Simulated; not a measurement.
## As_F (0) in a 72-atom cell of MgF2 (P4_2/mnm)

How does the lattice of MgF2 (P4_2/mnm) respond to As_F at charge 0, and which states lie at the filling edge? The model is a cell of 72 host atoms with 1 F taken out and 1 As put in.

Method: plane-wave PAW DFT, PBEsol; relaxation and single points of a defect supercell.

### Step 1. The structure

The cell holds 72 atoms: 24 Mg, 47 F and 1 As. Cell: a = 9.279 Å, b = 9.279 Å, c = 9.191 Å, α = 90.0°, β = 90.0°, γ = 90.0°. It derives from MgF2 (space group P4_2/mnm). Nearest the centre at fractional (0.402, 0.598, 0.500): As28 at 0.00 Å, Mg25 at 1.99 Å, Mg62 at 2.00 Å, Mg68 at 2.00 Å, F48 at 2.58 Å, F35 at 2.82 Å, F9 at 2.82 Å, F29 at 2.82 Å.

Screening for the image-charge correction: ε∞ = (2.03, 2.03, 2.06), ε0 = (5.73, 5.73, 4.84), from a response run on this crystal (DFPT, PBEsol) at that run's own cell.

The cell's shortest repeat is 9.2 Å.

Spin is on, and the cell's moment is fixed at 2 μB.

### Step 2. Relaxation, PBEsol

Random displacements of about 0.05 Å break the site symmetry at the start, so that the relaxation can reach a distorted minimum if there is one. Forces are taken at one point at (¼, ¼, ¼). The moment is locked at 2 μB to get this spin state; other moments, where tried, are runs of their own.

q0_M2.relax/input.yaml reads:

```yaml
crystal:
  lattice:
    - [9.27873723, 0.0, 0.0]
    - [0.0, 9.27873723, 0.0]
    - [0.0, 0.0, 9.19092355]
  atoms:
    - { symbol: Mg, position: [0.25, 0.25, 0.16666667] }
    - { symbol: Mg, position: [0.0, 0.0, 0.0] }
    - { symbol: F, position: [0.34826869, 0.34826869, 0.0] }
    - { symbol: F, position: [0.40173131, 0.09826869, 0.16666667] }
    - { symbol: F, position: [0.15173131, 0.15173131, 0.0] }
    - { symbol: F, position: [0.09826869, 0.40173131, 0.16666667] }
    - { symbol: Mg, position: [0.25, 0.25, 0.5] }
    - { symbol: Mg, position: [0.0, 0.0, 0.33333333] }
    - { symbol: F, position: [0.34826869, 0.34826869, 0.33333333] }
    - { symbol: F, position: [0.40173131, 0.09826869, 0.5] }
    - { symbol: F, position: [0.15173131, 0.15173131, 0.33333333] }
    - { symbol: F, position: [0.09826869, 0.40173131, 0.5] }
    - { symbol: Mg, position: [0.25, 0.25, 0.83333333] }
    - { symbol: Mg, position: [0.0, 0.0, 0.66666667] }
    - { symbol: F, position: [0.34826869, 0.34826869, 0.66666667] }
    - { symbol: F, position: [0.40173131, 0.09826869, 0.83333333] }
    - { symbol: F, position: [0.15173131, 0.15173131, 0.66666667] }
    - { symbol: F, position: [0.09826869, 0.40173131, 0.83333333] }
    - { symbol: Mg, position: [0.25, 0.75, 0.16666667] }
    - { symbol: Mg, position: [0.0, 0.5, 0.0] }
    - { symbol: F, position: [0.34826869, 0.84826869, 0.0] }
    - { symbol: F, position: [0.40173131, 0.59826869, 0.16666667] }
    - { symbol: F, position: [0.15173131, 0.65173131, 0.0] }
    - { symbol: F, position: [0.09826869, 0.90173131, 0.16666667] }
    - { symbol: Mg, position: [0.25, 0.75, 0.5] }
    - { symbol: Mg, position: [0.0, 0.5, 0.33333333] }
    - { symbol: F, position: [0.34826869, 0.84826869, 0.33333333] }
    - { symbol: As, position: [0.40173131, 0.59826869, 0.5] }
    - { symbol: F, position: [0.15173131, 0.65173131, 0.33333333] }
    - { symbol: F, position: [0.09826869, 0.90173131, 0.5] }
    - { symbol: Mg, position: [0.25, 0.75, 0.83333333] }
    - { symbol: Mg, position: [0.0, 0.5, 0.66666667] }
    - { symbol: F, position: [0.34826869, 0.84826869, 0.66666667] }
    - { symbol: F, position: [0.40173131, 0.59826869, 0.83333333] }
    - { symbol: F, position: [0.15173131, 0.65173131, 0.66666667] }
    - { symbol: F, position: [0.09826869, 0.90173131, 0.83333333] }
    - { symbol: Mg, position: [0.75, 0.25, 0.16666667] }
    - { symbol: Mg, position: [0.5, 0.0, 0.0] }
    - { symbol: F, position: [0.84826869, 0.34826869, 0.0] }
    - { symbol: F, position: [0.90173131, 0.09826869, 0.16666667] }
    - { symbol: F, position: [0.65173131, 0.15173131, 0.0] }
    - { symbol: F, position: [0.59826869, 0.40173131, 0.16666667] }
    - { symbol: Mg, position: [0.75, 0.25, 0.5] }
    - { symbol: Mg, position: [0.5, 0.0, 0.33333333] }
    - { symbol: F, position: [0.84826869, 0.34826869, 0.33333333] }
    - { symbol: F, position: [0.90173131, 0.09826869, 0.5] }
    - { symbol: F, position: [0.65173131, 0.15173131, 0.33333333] }
    - { symbol: F, position: [0.59826869, 0.40173131, 0.5] }
    - { symbol: Mg, position: [0.75, 0.25, 0.83333333] }
    - { symbol: Mg, position: [0.5, 0.0, 0.66666667] }
    - { symbol: F, position: [0.84826869, 0.34826869, 0.66666667] }
    - { symbol: F, position: [0.90173131, 0.09826869, 0.83333333] }
    - { symbol: F, position: [0.65173131, 0.15173131, 0.66666667] }
    - { symbol: F, position: [0.59826869, 0.40173131, 0.83333333] }
    - { symbol: Mg, position: [0.75, 0.75, 0.16666667] }
    - { symbol: Mg, position: [0.5, 0.5, 0.0] }
    - { symbol: F, position: [0.84826869, 0.84826869, 0.0] }
    - { symbol: F, position: [0.90173131, 0.59826869, 0.16666667] }
    - { symbol: F, position: [0.65173131, 0.65173131, 0.0] }
    - { symbol: F, position: [0.59826869, 0.90173131, 0.16666667] }
    - { symbol: Mg, position: [0.75, 0.75, 0.5] }
    - { symbol: Mg, position: [0.5, 0.5, 0.33333333] }
    - { symbol: F, position: [0.84826869, 0.84826869, 0.33333333] }
    - { symbol: F, position: [0.90173131, 0.59826869, 0.5] }
    - { symbol: F, position: [0.65173131, 0.65173131, 0.33333333] }
    - { symbol: F, position: [0.59826869, 0.90173131, 0.5] }
    - { symbol: Mg, position: [0.75, 0.75, 0.83333333] }
    - { symbol: Mg, position: [0.5, 0.5, 0.66666667] }
    - { symbol: F, position: [0.84826869, 0.84826869, 0.66666667] }
    - { symbol: F, position: [0.90173131, 0.59826869, 0.83333333] }
    - { symbol: F, position: [0.65173131, 0.65173131, 0.66666667] }
    - { symbol: F, position: [0.59826869, 0.90173131, 0.83333333] }
  host:
    repeats: [2, 2, 3]
    atoms:
      - { symbol: Mg, position: [0.5, 0.5, 0.5] }
      - { symbol: Mg, position: [0.0, 0.0, 0.0] }
      - { symbol: F, position: [0.69653738, 0.69653738, 0.0] }
      - { symbol: F, position: [0.80346262, 0.19653738, 0.5] }
      - { symbol: F, position: [0.30346262, 0.30346262, 0.0] }
      - { symbol: F, position: [0.19653738, 0.80346262, 0.5] }
basis:
  ecutwfc: 420
  xc_grid: 2
hamiltonian:
  xc: pbesol
  pseudopotentials: { kind: paw, paw: { folder: soft_1 }, xc_functional: pbe }
kpoints:
  mp_grid: { grid: [1, 1, 1], shift: [0.25, 0.25, 0.25] }
magnetization:
  spin_polarized: true
  initial_magnetization: 2
  spin_locking: { lock_magnetization: hard }
scf:
  occupations: { method: fixed }
  max_iter: 80
output:
  forces: true
  charged_corrections:
    epsilon: [2.03, 2.03, 2.06]
    static_epsilon: [5.73, 5.73, 4.84]
    defect_position: [0.401731, 0.598269, 0.5]
relax:
  f_tol: 0.02
  max_steps: 80
  random_displacement: { amplitude: 0.05, seed: 1497 }
checkpoint:
  write: "../q0_M2.relax.run"
  compress: false
  write_wavefunctions: true
  write_every: 100000
```

On the command line:

```sh
dft run input.yaml --threads 4 --pin off --max-ram 15073MiB --backend cpu --events-out ev --progress --plain --runs-dir out
```

Numbers of over 12 decimals in the logs are rounded to 6 here.

What it wrote:

```text
[... repeated set-up lines and file paths are left out, and long positions are rounded to six places ...]
Engine: dft, aarch64-unknown-linux-gnu
Pseudopotentials: kind: paw
Pseudopotential: Mg, paw, valence charge 10, recommended cutoff 420 eV (normal), soft_1/Mg.paw
Pseudopotential: F, paw, valence charge 7, recommended cutoff 420 eV (normal), soft_1/F.paw
Pseudopotential: As, paw, valence charge 15, recommended cutoff 420 eV (normal), soft_1/As.paw
Functional definition: PBEsol
  exchange = pbesol_x
  correlation = pbesol_c
Crystal: 72 atoms, lattice volume = 791.292 Å³
Basis set: ecut = 420 eV, 15483 PW (Γ), exchange–correlation on 128×128×128 points (8 copies of the dense FFT grid, shifted against one another)
Bands: 365, of which v1, the nominal top of the filled ones, is band 292 counted from 1 (291 counted from 0)
Symmetry: 1 space group operations
k-points: 1
Non-local potential: Mg, projectors of the file, l = 0: 3, l = 1: 2, l = 2: 1
Non-local potential: F, projectors of the file, l = 0: 2, l = 1: 2, l = 2: 1
Non-local potential: As, projectors of the file, l = 0: 2, l = 1: 2, l = 2: 3, l = 3: 1
PAW form: soft (Blöchl's): semilocal exchange-correlation on the pseudo side does not see the compensation charge
PAW frozen core: Mg, regenerated for the run's functional, and the local potential with it (the file was generated under x = pbe(κ = 0.804, μ = 0.219515), c = pbe(β = 0.066725))
PAW frozen core: F, regenerated for the run's functional, and the local potential with it (the file was generated under x = pbe(κ = 0.804, μ = 0.219515), c = pbe(β = 0.066725))
PAW frozen core: As, regenerated for the run's functional, and the local potential with it (the file was generated under x = pbe(κ = 0.804, μ = 0.219515), c = pbe(β = 0.066725))
PAW one-centre angular grid: Mg, 110 points (default); XC on 64 Gauss nodes
PAW one-centre angular grid: F, 110 points (default); XC on 64 Gauss nodes
PAW one-centre angular grid: As, 590 points (default); XC on 64 Gauss nodes
Initial density: superposition of atomic densities (chi_scale 0.1, normalization cell, long waves 1 % of neutral atoms (reshape's long-wave potential 1.01 eV rms, cloud 1.98 Å wide))
Starting moments: Σ|m| = 2 μB on 72 of 72 sites
Initial wavefunctions: pseudopotential atomic-orbital guess
Functional: x = pbesol(κ = 0.804, μ = 0.123457), c = pbesol(β = 0.046)
SCF iter   1: F=—  HF=-88481.366860 eV  |F-HF|=—  |Δ(HF+E_count)|=         —  Δρ=7.12e-2 (↑6.36e-2 ↓7.12e-2)  dr2=1.73e2  dr2_m=7.67e-1  M=2.000 μB ∫|m|=2.105 μB  β_m=0.30  ethr=3.10e-3  ⟨swp⟩=6.0  Hψ=2200  notcnv=0  defer=136
preconditioner: auto → Resta (q_TF=auto, 2.594 Å⁻¹)  ε∞=3.1  [insulator: Δε(μ)=0.027 eV  Ē_g=17.691 eV  n_scr=250 (ndim 8)  ℏωp=25.8 eV  f_vac=0.004  ε∞_Penn≈3.1]
spin=Collinear: Resta preconditioning applied to the charge; magnetization (m = ρ↑ − ρ↓) channel mixes plain (no charge-response kernel on spin).
SCF iter   2: F=—  HF=-88444.071658 eV  |F-HF|=—  |Δ(HF+E_count)|=    3.73e1  Δρ=3.88e-2 (↑3.52e-2 ↓3.88e-2)  dr2=5.57e1  dr2_m=3.00e-1  M=2.000 μB ∫|m|=2.116 μB  β_m=0.44  ethr=3.10e-3  ⟨swp⟩=3.0  Hψ=1330  notcnv=0  defer=140
SCF iter   3: F=—  HF=-88431.848397 eV  |F-HF|=—  |Δ(HF+E_count)|=    1.22e1  Δρ=2.01e-2 (↑1.59e-2 ↓2.01e-2)  dr2=7.83e0  dr2_m=3.48e-1  M=2.000 μB ∫|m|=2.203 μB  β_m=0.49  ethr=3.10e-3  ⟨swp⟩=3.0  Hψ=1332  notcnv=0  defer=140
SCF iter   4: F=—  HF=-88430.568754 eV  |F-HF|=—  |Δ(HF+E_count)|=    1.28e0  Δρ=7.98e-3 (↑7.03e-3 ↓7.98e-3)  dr2=1.64e0  dr2_m=8.81e-2  M=2.000 μB ∫|m|=2.148 μB  β_m=0.59  ethr=1.34e-3  ⟨swp⟩=2.0  Hψ=1180  notcnv=0  defer=140
SCF iter   5: F=—  HF=-88430.356839 eV  |F-HF|=—  |Δ(HF+E_count)|=   2.12e-1  Δρ=2.40e-3 (↑1.92e-3 ↓2.40e-3)  dr2=1.69e-1  dr2_m=4.79e-3  M=2.000 μB ∫|m|=2.094 μB  β_m=0.66  ethr=2.81e-4  ⟨swp⟩=2.0  Hψ=1128  notcnv=0  defer=140
SCF iter   6: F=—  HF=-88430.358540 eV  |F-HF|=—  |Δ(HF+E_count)|=   1.70e-3  Δρ=9.27e-4 (↑7.95e-4 ↓9.27e-4)  dr2=1.84e-2  dr2_m=4.99e-4  M=2.000 μB ∫|m|=2.073 μB  β_m=0.73  ethr=2.89e-5  ⟨swp⟩=3.0  Hψ=1442  notcnv=0  defer=142
SCF iter   7: F=—  HF=-88430.365388 eV  |F-HF|=—  |Δ(HF+E_count)|=   6.85e-3  Δρ=4.82e-4 (↑4.19e-4 ↓4.82e-4)  dr2=4.50e-3  dr2_m=7.60e-5  M=2.000 μB ∫|m|=2.068 μB  β_m=0.71  ethr=3.15e-6  ⟨swp⟩=3.0  Hψ=969  notcnv=0  defer=142
SCF iter   8: F=—  HF=-88430.368364 eV  |F-HF|=—  |Δ(HF+E_count)|=   2.98e-3  Δρ=1.45e-4 (↑1.12e-4 ↓1.45e-4)  dr2=3.90e-4  dr2_m=1.11e-5  M=2.000 μB ∫|m|=2.066 μB  β_m=0.77  ethr=7.71e-7  ⟨swp⟩=2.0  Hψ=1126  notcnv=0  defer=142
SCF iter   9: F=—  HF=-88430.368581 eV  |F-HF|=—  |Δ(HF+E_count)|=   2.17e-4  Δρ=4.50e-5 (↑4.46e-5 ↓4.50e-5)  dr2=4.14e-5  dr2_m=3.03e-7  M=2.000 μB ∫|m|=2.066 μB  β_m=0.77  ethr=6.68e-8  ⟨swp⟩=2.0  Hψ=972  notcnv=0  defer=142
SCF iter  10: F=—  HF=-88430.368602 eV  |F-HF|=—  |Δ(HF+E_count)|=   2.15e-5  Δρ=2.44e-5 (↑1.88e-5 ↓2.44e-5)  dr2=9.21e-6  dr2_m=4.03e-7  M=2.000 μB ∫|m|=2.066 μB  β_m=0.71  ethr=1.71e-9  ⟨swp⟩=4.0  Hψ=2184  notcnv=0
SCF iter  11: F=-88430.368604 eV  HF=-88430.368604 eV  |F-HF|=4.05e-7  |Δ(HF+E_count)|=   1.50e-6  Δρ=7.67e-6 (↑4.62e-6 ↓7.67e-6)  dr2=8.07e-7  dr2_m=9.10e-8  M=2.000 μB ∫|m|=2.066 μB  ethr=1.58e-9  ⟨swp⟩=3.5  Hψ=1785  notcnv=0
SCF 1 converged in 11 iterations: F = -88430.368604 eV  dr2 = 8.07e-7
  greatest PAW one-centre occupation: 1.001 electrons in one spin orbital (limit 2), on the Mg atom at site 67 (counted from 0), in its partial waves of l = 1
relax step   1: F+E_penalty+E_count = -88430.36860434 eV  Δ(F+E_penalty+E_count) = +0.000e0 eV  max|allowed force component| = 6.692e0 eV/Å  Δτ_max = 0.0000 Å  (11 SCF iters, dr2 threshold 1.00e-5 eV, accepted)
[... the SCF cycles and remarks between the steps are left out from here to the last step ...]
relax step   2: F+E_penalty+E_count = -88433.69783158 eV  Δ(F+E_penalty+E_count) = -3.329e0 eV  max|allowed force component| = 2.802e0 eV/Å  Δτ_max = 0.1948 Å  (8 SCF iters, dr2 threshold 1.00e-4 eV, accepted)
relax step   3: F+E_penalty+E_count = -88435.34502164 eV  Δ(F+E_penalty+E_count) = -1.647e0 eV  max|allowed force component| = 7.193e-1 eV/Å  Δτ_max = 0.1987 Å  (7 SCF iters, dr2 threshold 1.00e-4 eV, accepted)
relax step   4: F+E_penalty+E_count = -88435.83786556 eV  Δ(F+E_penalty+E_count) = -4.928e-1 eV  max|allowed force component| = 2.330e-1 eV/Å  Δτ_max = 0.2000 Å  (7 SCF iters, dr2 threshold 3.41e-5 eV, accepted)
relax step   5: F+E_penalty+E_count = -88435.85923434 eV  Δ(F+E_penalty+E_count) = -2.137e-2 eV  max|allowed force component| = 7.072e-2 eV/Å  Δτ_max = 0.0329 Å  (6 SCF iters, dr2 threshold 3.58e-6 eV, accepted)
relax step   6: F+E_penalty+E_count = -88435.86132190 eV  Δ(F+E_penalty+E_count) = -2.088e-3 eV  max|allowed force component| = 9.185e-3 eV/Å  Δτ_max = 0.0067 Å  (6 SCF iters, dr2 threshold 4.61e-7 eV, accepted)
iter 1 solved again at ethr=5.51e-12 eV; its pass at ethr=3.10e-3 eV (dr2=3.22e-8 eV) is discarded
SCF iter   1: F=—  HF=-88435.861322 eV  |F-HF|=—  |Δ(HF+E_count)|=         —  Δρ=1.14e-6 (↑1.05e-6 ↓1.14e-6)  dr2=3.21e-8  dr2_m=1.21e-9  M=2.000 μB ∫|m|=2.052 μB  β_m=0.30  ethr=5.51e-12  ⟨swp⟩=1.0  Hψ=1786  notcnv=0  defer=136
SCF iter   2: F=-88435.861322 eV  HF=-88435.861322 eV  |F-HF|=3.77e-9  |Δ(HF+E_count)|=   3.58e-9  Δρ=8.16e-7 (↑7.33e-7 ↓8.16e-7)  dr2=1.81e-8  dr2_m=7.79e-10  M=2.000 μB ∫|m|=2.052 μB  ethr=5.49e-12  ⟨swp⟩=2.5  Hψ=1325  notcnv=0
SCF 7 converged in 2 iterations: F = -88435.861322 eV  dr2 = 1.81e-8
relax step   7: F+E_penalty+E_count = -88435.86132191 eV  Δ(F+E_penalty+E_count) = -5.151e-9 eV  max|allowed force component| = 9.188e-3 eV/Å  Δτ_max = 0.0000 Å  (2 SCF iters, accepted)
NSCF: frozen V_eff on 1 k-points
the band table was solved once a step of the walk had ended and its energy, with any forces and stress, was formed, with the checks that follow a solve (3060 applications of the Hamiltonian). They found nothing against the state; [...]
SCF converged after 2 iterations
Magnetization: 2.0000 μB (293.0000 up, 291.0000 down)
Absolute magnetization: 2.0439 μB (∫|ρ↑−ρ↓|, with the PAW one-centre terms)
Spin contamination: 0.0034 ħ² per cell (⟨S²⟩ above its minimum at these occupations)
Per-site moments (μB) at R_I (Å): [(0.000212229, 0.817460), (4.807492491972542e-6, 0.805845), (0.000326709, 0.819305), [... 69 left out ...]
Free energy (F): -88435.861322 eV
Harris-Foulkes:  -88435.861322 eV  (|F-HF|=3.77e-9)
Internal energy: -88435.861322 eV  (E = F + TS)
E sigma→0 (E₀):  -88435.861322 eV
Fermi energy:    6.181888 (↑ 6.181888, ↓ 6.163537) eV
--- Per-component energies (eV) ---
  E_band       = -9980.997443
  E_kinetic    = 11162.415040
  E_local      = -67278.346240  (includes V_loc(G=0)·N_el)
  E_nonlocal   = 8409.662763
  E_hartree    = 23908.736372
  E_xc         = -4306.730592
  E_vxc        = -5546.438848  (∫ρ·V_xc dr)
  E_paw        = -18244.750661  (= ΣΔE_a)
  E_vpaw       = -4545.791631  (= ΣTr[D̂ρ^β])
  E_aug_tail   = 0.029301  (compensation charges beyond the density's cutoff)
  E_ewald      = -42091.251235
  E_core_change = 4.373931  (= ΣΔE_core)
  E_smearing   = -0.000000  (= −TS)
  E_closure    = 0.000000  (closes the sum)
  Σ components = -88435.861322   (vs F -88435.861322, Δ=0.00e0)
--- Forces (eV/Å), atoms counted from 1 ---
  atom   1  Mg    -0.00510877    -0.00154580    -0.00134670
  atom   2  Mg    -0.00162062    -0.00017040    -0.00115194
  [... 12 atoms left out ...]
  atom  15  F      0.00368422     0.00299731     0.00083262
  [... 9 atoms left out ...]
  atom  25  Mg    -0.00918728     0.00320342     0.00098942
  [... 2 atoms left out ...]
  atom  28  As     0.00235564    -0.00038343    -0.00012615
  atom  29  F      0.00411480     0.00044743     0.00428022
  [... 3 atoms left out ...]
  atom  33  F      0.00106032     0.00059306    -0.00259331
  [... 1 atom left out ...]
  atom  35  F      0.00353078     0.00149618    -0.00429611
  [... 12 atoms left out ...]
  atom  48  F      0.00057898     0.00025546     0.00040072
  [... 13 atoms left out ...]
  atom  62  Mg    -0.00105294     0.00020901    -0.00294981
  [... 5 atoms left out ...]
  atom  68  Mg    -0.00222236     0.00156305     0.00300240
  [... 2 atoms left out ...]
  atom  71  F     -0.00581320    -0.00409092    -0.00205123
  [... 1 atom left out ...]
  max |Σ_I F_I| component: 1.28e-4 eV/Å
--- Band table (eV) ---
  k-point 0 ↑: bands = ["-68.0866", "-68.0843", "-68.0372", "-68.0367", [... 357 left out ...] "18.0303", "18.0686", "18.1105", "18.1827"]
  k-point 0 ↓: bands = ["-68.0865", "-68.0841", "-68.0283", "-68.0277", [... 357 left out ...] "18.0739", "18.0958", "18.1555", "18.2128"]
--- Relaxed structure (7 steps of the walk, 7 accepted, 0 SCFs on fresh bases) ---
  F+E_penalty+E_count = -88435.86132191 eV   max|allowed force component| = 9.188e-3 eV/Å
  atoms:
    - { symbol: Mg, position: [0.251344, 0.248422, 0.165331] }
    - { symbol: Mg, position: [0.002412, -0.002101, -0.000116] }
    [... 12 atoms left out ...]
    - { symbol: F, position: [0.360371, 0.335829, 0.671468] }
    [... 9 atoms left out ...]
    - { symbol: Mg, position: [0.212857, 0.787220, 0.499755] }
    [... 2 atoms left out ...]
    - { symbol: As, position: [0.390108, 0.612160, 0.499997] }
    - { symbol: F, position: [0.129019, 0.670668, 0.327630] }
    [... 3 atoms left out ...]
    - { symbol: F, position: [0.329115, 0.871776, 0.672165] }
    [... 1 atom left out ...]
    - { symbol: F, position: [0.128983, 0.670683, 0.672018] }
    [... 12 atoms left out ...]
    - { symbol: F, position: [0.613807, 0.385745, 0.499788] }
    [... 13 atoms left out ...]
    - { symbol: Mg, position: [0.528335, 0.471902, 0.322058] }
    [... 5 atoms left out ...]
    - { symbol: Mg, position: [0.528442, 0.471751, 0.677637] }
    [... 2 atoms left out ...]
    - { symbol: F, position: [0.665017, 0.639482, 0.671658] }
    [... 1 atom left out ...]
```

Wall time 3.6 min (4 threads of Arm Neoverse V1, shared host); peak memory 3.2 GiB; 14 min of CPU time.

The steps of the relaxation:

```
step  energy less that of the first step (eV)  largest force component (eV/Å)
   1                                   0.0000                          6.6921
   2                                  -3.3292                          2.8021
   3                                  -4.9764                          0.7193
   4                                  -5.4693                          0.2330
   5                                  -5.4906                          0.0707
   6                                  -5.4927                          0.0092
   7                                  -5.4927                          0.0092
```

The atoms that moved most (Å, from the sites as typed, ahead of the random displacement, the mean shift of all atoms taken out):

```
atom      dx      dy      dz  length
Mg25  -0.348   0.345  -0.001   0.490
Mg68   0.261  -0.262   0.102   0.384
Mg62   0.260  -0.261  -0.102   0.382
 F30  -0.212   0.206   0.000   0.295
 F27  -0.180   0.218  -0.053   0.288
 F33  -0.181   0.218   0.052   0.288
 F35  -0.214   0.176   0.050   0.282
 F29  -0.214   0.176  -0.051   0.281
```

The largest force component ends at 0.0092 eV/Å, within the tolerance of 0.02 eV/Å. The energy fell by 5.49 eV, counted from the randomly displaced start.

Neighbours of As28 at the end:

```
atom  distance (Å)
Mg25         2.312
Mg68         2.452
Mg62         2.452
 F33         2.937
 F27         2.939
 F35         2.944
 F29         2.945
 F48         2.953
 F71         3.010
 F65         3.010
```

(Continued in part 2 of 2.)

[Logs are printed without paths, hosts, clocks, repeated set-up lines and the standing remarks that a program may print on its own settings, such as how far it seeks lower states.]

[Hosts, paths, dates, database ids (printed as entryN), source tags and the programs' standing remarks are cut or masked in the printed files.]

[A defect's name tells the site on which it was built; relaxed atoms can leave that site.]

[For some hosts the program warned that the k-mesh of the response run may be too coarse for force constants and the static dielectric constant; such warnings are not shown here.]
